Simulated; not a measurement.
## FeS2 (Marcasite): G0W0 against the exchange fraction of its start

How do the start's gap and the G0W0 gap of FeS2 (Marcasite) follow the exact-exchange fraction?

Main program and level: unnamed code; G0W0 on a series of starts, plane waves, PAW.

The database entry behind the starting cell differs from later determinations by our own check (an axis about 0.6 % short against later determinations), so it need not match the best structure at ambient conditions.

In doubt: one-shot GW on d or f shells is unsure, so the values of those runs are not to be relied on.

### 1. The structure

The structure is orthorhombic, space group Pnnm (No. 58). Conventional cell: a = 4.440 Å, b = 5.390 Å, c = 3.370 Å, α = 90.00°, β = 90.00°, γ = 90.00°. Nearest to Fe lie 6 S at 2.21 to 2.24 Å. Nearest to S lie 3 Fe at 2.21 to 2.24 Å and 1 S at 2.25 Å. Farther neighbours and most contacts between anions are not listed.

The cell and positions come from the Crystallography Open Database and are kept as given unless a step says otherwise. The default PAW set here is soft_2. Its files were made with PBE.

### 2. Start PBE

G0W0 replaces the xc potential by the self-energy, built once from these orbitals. Only a window of levels is corrected, while the sums run over the empty bands that the input names.

This step: G0W0 on PBE, plane waves, PAW.

Input file input.yaml:

```yaml
crystal:
  lattice:
    - [4.44, 0.0, 0.0]
    - [0.0, 5.39, 0.0]
    - [0.0, 0.0, 3.37]
  atoms:
    - { symbol: Fe, position: [0.0, 0.0, 0.0] }
    - { symbol: Fe, position: [0.5, 0.5, 0.5] }
    - { symbol: S, position: [0.203, 0.375, 0.0] }
    - { symbol: S, position: [0.297, 0.875, 0.5] }
    - { symbol: S, position: [0.797, 0.625, 0.0] }
    - { symbol: S, position: [0.703, 0.125, 0.5] }
kpoints:
  mp_grid: { grid: [4, 4, 4] }
hamiltonian:
  xc: pbe
scf:
  occupations: { method: fixed }
gw:
  n_empty_bands: 336
  ecut_chi: 150.0
  qp_bands: [v2, c2]
  qp_kpoints: band_edges
  screening: { model: contour_deformation }
```

The run is started by

```
dft run input.yaml --threads 2 --pin off --max-ram 92160MiB --backend cuda --events-out ev --progress --plain --runs-dir out --devices 1 --max-vram 13GiB  # rebuilt from the run's record
```

Numbers of over 12 decimals in the logs are rounded to 6 here.

What it wrote:

```text
GPUs: using 1 of 1 available (devices: 1).
Engine: dft, x86_64-unknown-linux-gnu
Pseudopotentials: kind: paw
Pseudopotential: Fe, paw, valence charge 16, recommended cutoff 420 eV (normal), Fe.paw
Pseudopotential: S, paw, valence charge 6, recommended cutoff 420 eV (normal), S.paw
Functional definition: PBE
  parameter kappa = 0.804
  parameter beta = 0.066725
  exchange = pbe_x(kappa = kappa, mu = beta*pi^2/3)
  correlation = pbe_c(beta = beta)
device memory: the entry about to start is reckoned to put 1.1 GiB on a device that reports 28.1 GiB free (of which the cap on the GPU budget leaves the run 13.0 GiB)
GPU FFT provider: cuFFT
GPU libraries: cuBLAS 13.8.2, cuFFT 12.4.0, cuSOLVER 12.3.4
Crystal: 6 atoms, lattice volume = 80.649 Å³
Basis set: ecut = 420 eV, 1587 PW (Γ)
Bands: 34, of which v1, the nominal top of the filled ones, is band 28 counted from 1 (27 counted from 0)
Symmetry: 8 space group operations
Space group: Pnnm (ITA 58), of the structure as read, at distance tolerance 4.3e-5 Å
k-points: 27 of 64
Non-local potential: Fe, projectors of the file, l = 0: 3, l = 1: 2, l = 2: 3, l = 3: 1
Non-local potential: S, projectors of the file, l = 0: 2, l = 1: 2, l = 2: 2
PAW form: soft (Blöchl's): semilocal exchange-correlation on the pseudo side does not see the compensation charge
PAW one-centre angular grid: Fe, 590 points (default); XC on 64 Gauss nodes
PAW one-centre angular grid: S, 110 points (default); XC on 64 Gauss nodes
Initial density: superposition of atomic densities (neutral atoms: chi_scale 0, normalization atom), corrected by the library's trained network
Initial wavefunctions: pseudopotential atomic-orbital guess
GPU buffer pool allocated for 28800 grid points (all kernels)
GPU transforms: local potential and band sums: pruned to the plane-wave sphere, on 30×40×24
Functional: x = pbe(κ = 0.804, μ = 0.219515), c = pbe(β = 0.066725)
SCF iter   1: F=—  HF=-12572.409331 eV  |F-HF|=—  |Δ(HF+E_count)|=         —  Δρ=6.38e-3  dr2=1.01e-2  ethr=1.77e-3  ⟨swp⟩=4.7  Hψ=3290  notcnv=0  defer=96
preconditioner: auto → Resta (q_TF=auto, 2.567 Å⁻¹)  ε∞=13.2  [insulator: Δε(μ)=0.919 eV  Ē_g=7.494 eV  n_scr=20 (ndim 8)  ℏωp=26.2 eV  f_vac=0.000  ε∞_Penn≈13.2]
SCF iter   2: F=—  HF=-12572.406074 eV  |F-HF|=—  |Δ(HF+E_count)|=   3.26e-3  Δρ=3.82e-3  dr2=5.13e-3  ethr=1.81e-5  ⟨swp⟩=2.0  Hψ=1714  notcnv=0  defer=108
SCF iter   3: F=—  HF=-12572.407394 eV  |F-HF|=—  |Δ(HF+E_count)|=   1.32e-3  Δρ=4.76e-3  dr2=1.64e-2  ethr=9.15e-6  ⟨swp⟩=2.6  Hψ=1649  notcnv=0  defer=107  recentre
SCF iter   4: F=—  HF=-12572.405796 eV  |F-HF|=—  |Δ(HF+E_count)|=   1.60e-3  Δρ=5.53e-4  dr2=1.03e-4  ethr=9.15e-6  ⟨swp⟩=2.0  Hψ=1234  notcnv=0  defer=107
SCF iter   5: F=—  HF=-12572.405807 eV  |F-HF|=—  |Δ(HF+E_count)|=   1.02e-5  Δρ=1.18e-4  dr2=7.96e-6  ethr=1.83e-7  ⟨swp⟩=2.4  Hψ=1363  notcnv=0  defer=66
SCF iter   6: F=—  HF=-12572.405809 eV  |F-HF|=—  |Δ(HF+E_count)|=   2.76e-6  Δρ=4.19e-5  dr2=1.18e-6  ethr=1.42e-8  ⟨swp⟩=2.3  Hψ=1388  notcnv=0  defer=54
SCF iter   7: F=—  HF=-12572.405810 eV  |F-HF|=—  |Δ(HF+E_count)|=   2.73e-7  Δρ=1.65e-5  dr2=1.84e-7  ethr=2.11e-9  ⟨swp⟩=2.1  Hψ=1314  notcnv=0  defer=54
SCF iter   8: F=-12572.405810 eV  HF=-12572.405810 eV  |F-HF|=1.80e-8  |Δ(HF+E_count)|=   3.41e-9  Δρ=5.64e-6  dr2=2.41e-8  ethr=1.79e-10  ⟨swp⟩=7.2  Hψ=2934  notcnv=0
SCF 1 converged in 8 iterations: F = -12572.405810 eV  dr2 = 2.41e-8
[...]
device memory: the entry about to start is reckoned to put 1.1 GiB (of the 1.2 GiB reckoned in all, the device holds 0.1 GiB already) on a device that reports 27.9 GiB free (of which the cap on the GPU budget leaves the run 12.9 GiB)
NSCF: frozen V_eff on 27 k-points, pencils in batches of 32, up to order 136
[...]
device memory: the entry about to start is reckoned to put 3.1 GiB on a device that reports 28.0 GiB free (of which the cap on the GPU budget leaves the run 13.0 GiB)
NSCF: frozen V_eff on 27 k-points
G₀W₀ screening: q 1/27
[... further progress lines ...]
SCF converged after 8 iterations
Free energy (F): -12572.405810 eV
Harris-Foulkes:  -12572.405810 eV  (|F-HF|=1.80e-8)
Internal energy: -12572.405810 eV  (E = F + TS)
E sigma→0 (E₀):  -12572.405810 eV
Fermi energy:    12.672436 eV
--- Per-component energies (eV) ---
  E_band       = -482.008170
  E_kinetic    = 1147.257213
  E_local      = -6145.371984  (includes V_loc(G=0)·N_el)
  E_nonlocal   = 540.289304
  E_hartree    = 2623.683702
  E_xc         = -630.494250
  E_vxc        = -662.422717  (∫ρ·V_xc dr)
  E_paw        = -5128.628538  (= ΣΔE_a)
  E_vpaw       = -609.143561  (= ΣTr[D̂ρ^β])
  E_aug_tail   = 0.001657  (compensation charges beyond the density's cutoff)
  E_ewald      = -4979.142911
  E_smearing   = -0.000000  (= −TS)
  E_closure    = -0.000000  (closes the sum)
  Σ components = -12572.405810   (vs F -12572.405810, Δ=0.00e0)
--- Band table (eV; the first three rows and the last of 27) ---
  k-point 0: bands = [... 24 lower, 11.7062, 11.8899, 11.9297, 12.1978, 13.8612, 14.1350, 15.3839, 15.7983, ... 2 higher]
  k-point 1: bands = [... 24 lower, 11.6880, 11.7314, 12.5250, 12.6426, 14.2956, 14.3127, 14.3644, 15.1967, ... 2 higher]
  k-point 2: bands = [... 24 lower, 11.7695, 11.7695, 12.2947, 12.2947, 14.2036, 14.2036, 14.4044, 14.4044, ... 2 higher]
  k-point 26: bands = [... 24 lower, 12.0627, 12.0627, 12.3398, 12.3398, 14.2799, 14.2799, 14.8167, 14.8167, ... 2 higher]
--- G₀W₀: contour deformation, 7 samples at zero and on the imaginary axis and 1 off it, 64 q-points, 336 empty bands' worth ---
  eigenvalues of the whole cell's RPA ε∞ on this k-mesh (on a slab, of 1 + 4πα/V) = 18.3474, 19.8833, 20.9953; static W/v taken at q = 0 is 0.051279
  gw.qp_kpoints: band_edges: 27 of 27 stored k-points solved, in 2 passes; an edge of the gap read off the rows below is read off those points alone
    ik  band        ε_KS         Σx   Σc(E_QP)       V_xc       Z   E_QP_lin       E_QP  E_QP is
     0    27     11.9297   -33.6359     5.0099   -29.2785  0.6369    12.5681    12.5822  root
     0    28     12.1978   -30.6452     2.8236   -28.4449  0.6618    12.8126    12.8211  root
     0    29     13.8612   -11.9170    -3.7422   -15.7135  0.7519    13.9156    13.9156  root
     0    30     14.1350   -25.5942    -3.8446   -30.2451  0.6696    14.9603    14.9413  root
     1    27     12.5250   -33.3325     5.0225   -28.8732  0.6558    13.0801    13.0882  root
     1    28     12.6426   -33.3415     5.4172   -28.4323  0.6594    13.1437    13.1506  root
     1    29     14.2956   -23.9911    -4.3652   -29.1018  0.6723    15.0590    15.0411  root
     1    30     14.3127   -20.1741    -2.8450   -23.5063  0.7035    14.8050    14.7999  root
     2    27     12.2947   -35.6144     6.4156   -29.8270  0.6338    12.9090    12.9229  root
     2    28     12.2947   -35.6144     6.4156   -29.8270  0.6338    12.9090    12.9229  root
     2    29     14.2036   -22.2337    -5.4624   -28.4408  0.6707    14.9700    14.9483  root
     2    30     14.2036   -22.2337    -5.4624   -28.4408  0.6707    14.9700    14.9483  root
     3    27     12.0897   -33.2909     4.8538   -29.0579  0.6451    12.6991    12.7105  root
     3    28     12.1944   -29.2969     3.8996   -25.7848  0.6726    12.5779    12.5819  root
[...]
25    30     14.3660   -21.4387    -3.7712   -25.8052  0.6896    14.9714    14.9614  root
    26    27     12.3398   -36.1909     6.6631   -30.1652  0.6331    12.9632    12.9772  root
    26    28     12.3398   -36.1909     6.6631   -30.1652  0.6331    12.9632    12.9772  root
    26    29     14.2799   -15.4653    -3.6574   -19.4272  0.7265    14.5863    14.5844  root
    26    30     14.2799   -15.4653    -3.6574   -19.4272  0.7265    14.5863    14.5844  root
```

Run time: 34 s. Hardware: 1 × NVIDIA H100 80GB HBM3 (shared by 6 runs) with 2 threads of AMD EPYC 7R13 (Zen 3), shared host; peak memory 1.8 GiB.

In the SCF lines HF is the Harris–Foulkes energy and dr2 the Hartree energy of the density residual, in eV; the loop may stop once dr2 is under the threshold and the program's other checks hold. Hψ counts applications of the Hamiltonian.

This step gave:

| Item | Value |
| --- | --- |
| bands summed | 364 |
| RPA ε∞ on this mesh (eigenvalues) | 18.35, 19.88, 21.00 |
| plane waves in the screening matrix | 345 |
| q-points in the mesh | 64 |
| G0W0 gap on the mesh | 0.7368 eV |
| k of the valence top | 0.25, 0, 0.25 |
| k of the conduction bottom | 0, 0, 0 |
| starting gap on the mesh | 0.9024 eV |
| Z at the valence top | 0.6628 |
| Z at the conduction bottom | 0.7519 |
| least direct G0W0 gap on the computed points | 1.094 eV |

The gap on the mesh goes from 0.90 eV to 0.74 eV, a correction of −0.17 eV, though a band edge has moved to another state.

### 3. Start PBE with 10 % exact exchange

The share of exact exchange in the start is moved, to follow start and result together. These starts are built on PBE, whatever the semilocal base run was.

This step: G0W0 on PBE (exact-exchange fraction 0.1), plane waves, PAW.

Edit input.yaml of step 2 so:

```diff
@@ -15,3 +15,3 @@
 hamiltonian:
-  xc: pbe
+  xc: { exchange: pbe, correlation: pbe, exx: { coeff: 0.1 } }
 scf:
```

What it wrote:

```text
GPUs: using 1 of 1 available (devices: 1).
[...]
davidson cushion auto → on  (no smearing: the cushion is to keep the highest requested band from converging to the state above it; pin scf.eigensolver.cushion to override)
[...]
GPU FFT provider: cuFFT
GPU libraries: cuBLAS 13.8.2, cuFFT 12.4.0, cuSOLVER 12.3.4
Crystal: 6 atoms, lattice volume = 80.649 Å³
Basis set: ecut = 420 eV, 1587 PW (Γ)
Bands: 34, of which v1, the nominal top of the filled ones, is band 28 counted from 1 (27 counted from 0)
Symmetry: 8 space group operations
[...]
k-points: 27 of 64
[...]
GPU buffer pool allocated for 28800 grid points (all kernels)
[...]
SCF iter   1: F=—  HF=-12572.403887 eV  |F-HF|=—  |Δ(HF+E_count)|=         —  Δρ=6.50e-3  dr2=1.15e-2  ethr=1.77e-3  ⟨swp⟩=5.8  Hψ=4321  notcnv=0
[...]
0    27     11.3069   -34.2233     5.2310   -30.0175  0.6749    12.3113    12.3321  root
     0    28     11.7988   -31.5473     3.3472   -29.0864  0.6975    12.6745    12.6850  root
     0    29     14.0829   -11.6351    -3.7821   -15.3584  0.7773    14.0240    14.0240  root
     0    30     14.5095   -24.1318    -4.6128   -29.3702  0.7044    15.1410    15.1350  root
     1    27     11.9143   -33.5082     4.9315   -29.4994  0.6922    12.8234    12.8370  root
     1    28     11.9745   -33.6474     5.5614   -28.9573  0.6956    12.8329    12.8459  root
     1    29     14.4772   -18.8524    -2.8934   -22.0987  0.7427    14.8313    14.8301  root
     1    30     14.7161   -22.8728    -4.9759   -28.4049  0.7060    15.2775    15.2724  root
[...]
26    27     11.5606   -36.7930     6.7906   -31.0898  0.6697    12.6227    12.6481  root
    26    28     11.5606   -36.7930     6.7906   -31.0898  0.6697    12.6227    12.6481  root
    26    29     14.5140   -14.6064    -3.6904   -18.4546  0.7597    14.6722    14.6719  root
    26    30     14.5140   -14.6064    -3.6904   -18.4546  0.7597    14.6722    14.6719  root
[key lines of the parts left out:]
Free energy (F): -12571.877792 eV
Fermi energy:    12.146528 eV
```

Wall time 87 s (1 × NVIDIA H100 80GB HBM3 (shared by 6 runs) with 2 threads); peak memory 2.1 GiB; 96 s of CPU time.

Numbers from this step:

* bands summed: 364
* RPA ε∞ on this mesh (eigenvalues): 11.35, 13.03, 13.75
* plane waves in the screening matrix: 345
* q-points in the mesh: 64
* G0W0 gap on the mesh: 1.155 eV
* k of the valence top: 0.25, 0, 0.25
* k of the conduction bottom: 0, 0, 0
* starting gap on the mesh: 1.840 eV
* Z at the valence top: 0.6996
* Z at the conduction bottom: 0.7773
* least direct G0W0 gap on the computed points: 1.339 eV

Against the run with 4×4×4 mesh, 336 empty bands, screening to 150 eV on PBE, the gap moves by +0.42 eV, while the start moved by +0.94 eV.

### 4. Start PBE with 20 % exact exchange

This step: G0W0 on PBE (exact-exchange fraction 0.2), plane waves, PAW.

Edit input.yaml of step 3 so:

```diff
@@ -15,3 +15,3 @@
 hamiltonian:
-  xc: { exchange: pbe, correlation: pbe, exx: { coeff: 0.1 } }
+  xc: { exchange: pbe, correlation: pbe, exx: { coeff: 0.2 } }
 scf:
```

What it wrote:

```text
GPUs: using 1 of 1 available (devices: 1).
[...]
GPU FFT provider: cuFFT
GPU libraries: cuBLAS 13.8.2, cuFFT 12.4.0, cuSOLVER 12.3.4
Crystal: 6 atoms, lattice volume = 80.649 Å³
Basis set: ecut = 420 eV, 1587 PW (Γ)
Bands: 34, of which v1, the nominal top of the filled ones, is band 28 counted from 1 (27 counted from 0)
Symmetry: 8 space group operations
[...]
k-points: 27 of 64
[...]
1    29     14.6509   -17.4430    -3.0116   -20.6494  0.7731    14.8460    14.8457  root
     1    30     15.1051   -18.9326    -4.3135   -23.4318  0.7561    15.2912    15.2909  root
[...]
26    27     10.8009   -31.7018     4.7260   -28.1867  0.7231    11.9929    12.0118  root
    26    28     10.8009   -31.7018     4.7260   -28.1867  0.7231    11.9929    12.0118  root
    26    29     14.7802   -13.8116    -3.7262   -17.5347  0.7854    14.7771    14.7771  root
    26    30     14.7802   -13.8116    -3.7262   -17.5347  0.7854    14.7771    14.7771  root
[key lines of the parts left out:]
Free energy (F): -12571.695913 eV
Fermi energy:    11.631740 eV
```

The job ended after 73 s (1 × NVIDIA H100 80GB HBM3 (shared by 6 runs) with 2 threads; peak memory 2.2 GiB).

This step gave:

```yaml
bands_summed: 364
rpa_eps_infinity_on_this_mesh_eigenvalues: 8.222, 9.470, 10.06
plane_waves_in_the_screening_matrix: 345
g0w0_gap_on_the_mesh: 1.617 eV
k_of_the_valence_top: 0, 0, 0.25
k_of_the_conduction_bottom: 0, 0, 0
starting_gap_on_the_mesh: 2.595 eV
least_direct_g0w0_gap_on_the_computed_points: 1.645 eV
```

Against the run with 4×4×4 mesh, 336 empty bands, screening to 150 eV on PBE with 10 % exact exchange, the gap moves by +0.46 eV, while the start moved by +0.76 eV.

### 5. Start PBE with 30 % exact exchange

This step: G0W0 on PBE (exact-exchange fraction 0.3), plane waves, PAW.

Edit input.yaml of step 4 so:

```diff
@@ -15,3 +15,3 @@
 hamiltonian:
-  xc: { exchange: pbe, correlation: pbe, exx: { coeff: 0.2 } }
+  xc: { exchange: pbe, correlation: pbe, exx: { coeff: 0.3 } }
 scf:
```

What it wrote:

```text
GPUs: using 1 of 1 available (devices: 1).
[...]
GPU FFT provider: cuFFT
GPU libraries: cuBLAS 13.8.2, cuFFT 12.4.0, cuSOLVER 12.3.4
Crystal: 6 atoms, lattice volume = 80.649 Å³
Basis set: ecut = 420 eV, 1587 PW (Γ)
Bands: 34, of which v1, the nominal top of the filled ones, is band 28 counted from 1 (27 counted from 0)
Symmetry: 8 space group operations
[...]
k-points: 27 of 64
[...]
1    29     14.8492   -16.0592    -3.1466   -19.2195  0.7980    14.8628    14.8628  root
     1    30     15.5065   -17.2385    -4.2255   -21.3839  0.7844    15.4264    15.4264  root
[...]
26    27     10.0422   -31.6173     4.6781   -28.5304  0.7486    11.6082    11.6335  root
    26    28     10.0422   -31.6173     4.6781   -28.5304  0.7486    11.6082    11.6335  root
    26    29     15.0791   -13.1006    -3.7490   -16.6692  0.8066    14.8988    14.8986  root
    26    30     15.0791   -13.1006    -3.7490   -16.6692  0.8066    14.8988    14.8986  root
[key lines of the parts left out:]
Free energy (F): -12571.851123 eV
Fermi energy:    11.087322 eV
```

Wall time 73 s (1 × NVIDIA H100 80GB HBM3 (shared by 6 runs) with 2 threads); peak memory 2.1 GiB.

Numbers from this step:

```yaml
bands_summed: 364
rpa_eps_infinity_on_this_mesh_eigenvalues: 6.461, 7.392, 7.901
plane_waves_in_the_screening_matrix: 345
g0w0_gap_on_the_mesh: 1.980 eV
k_of_the_valence_top: 0, 0, 0
k_of_the_conduction_bottom: 0, 0.25, 0
starting_gap_on_the_mesh: 3.416 eV
least_direct_g0w0_gap_on_the_computed_points: 2.027 eV
```

Against the run with 4×4×4 mesh, 336 empty bands, screening to 150 eV on PBE with 20 % exact exchange, the gap moves by +0.36 eV, while the start moved by +0.82 eV.

### 6. Start PBE with 40 % exact exchange

This step: G0W0 on PBE (exact-exchange fraction 0.4), plane waves, PAW.

Edit input.yaml of step 5 so:

```diff
@@ -15,3 +15,3 @@
 hamiltonian:
-  xc: { exchange: pbe, correlation: pbe, exx: { coeff: 0.3 } }
+  xc: { exchange: pbe, correlation: pbe, exx: { coeff: 0.4 } }
 scf:
```

What it wrote:

```text
GPUs: using 1 of 1 available (devices: 1).
[...]
GPU FFT provider: cuFFT
GPU libraries: cuBLAS 13.8.2, cuFFT 12.4.0, cuSOLVER 12.3.4
Crystal: 6 atoms, lattice volume = 80.649 Å³
Basis set: ecut = 420 eV, 1587 PW (Γ)
Bands: 34, of which v1, the nominal top of the filled ones, is band 28 counted from 1 (27 counted from 0)
Symmetry: 8 space group operations
[...]
k-points: 27 of 64
[...]
1    29     15.0790   -14.8284    -3.2530   -17.8941  0.8185    14.8918    14.8916  root
     1    30     15.9170   -15.7684    -4.1211   -19.5456  0.8077    15.5738    15.5731  root
[...]
26    27      9.2540   -30.5852     4.3296   -28.1568  0.7746    11.1273    11.1553  root
    26    28      9.2540   -30.5852     4.3296   -28.1568  0.7746    11.1273    11.1553  root
    26    29     15.4054   -12.4980    -3.7466   -15.8694  0.8241    15.0310    15.0303  root
    26    30     15.4054   -12.4980    -3.7466   -15.8694  0.8241    15.0310    15.0303  root
[key lines of the parts left out:]
Free energy (F): -12572.315986 eV
Fermi energy:    10.538625 eV
```

It took 65 s on 1 × NVIDIA H100 80GB HBM3 (shared by 6 runs) with 2 threads; peak memory 2.1 GiB.

This step gave:

```yaml
bands_summed: 364
rpa_eps_infinity_on_this_mesh_eigenvalues: 5.365, 6.093, 6.541
plane_waves_in_the_screening_matrix: 345
g0w0_gap_on_the_mesh: 2.382 eV
k_of_the_valence_top: 0, 0, 0
k_of_the_conduction_bottom: 0, 0.25, 0
starting_gap_on_the_mesh: 4.268 eV
least_direct_g0w0_gap_on_the_computed_points: 2.470 eV
```

Against the run with 4×4×4 mesh, 336 empty bands, screening to 150 eV on PBE with 30 % exact exchange, the gap moves by +0.40 eV, while the start moved by +0.85 eV.

(Part 1 of 2 ends here.)

[Paths, hosts, dates, memory and timing lines, banners, echoed tables and standing remarks are left out of the program output.]

[Logs are printed without paths, hosts, clocks, repeated set-up lines and the standing remarks that a program may print on its own settings, such as how far it seeks lower states.]

[Runs of the session that timed out or met a known fault of the program may be left out.]

[Cells called generated may have been cut or substituted from an entry of the Crystallography Open Database or the Materials Project.]

[Hosts, paths, dates, database ids (printed as entryN), source tags and the programs' standing remarks are cut or masked in the printed files.]
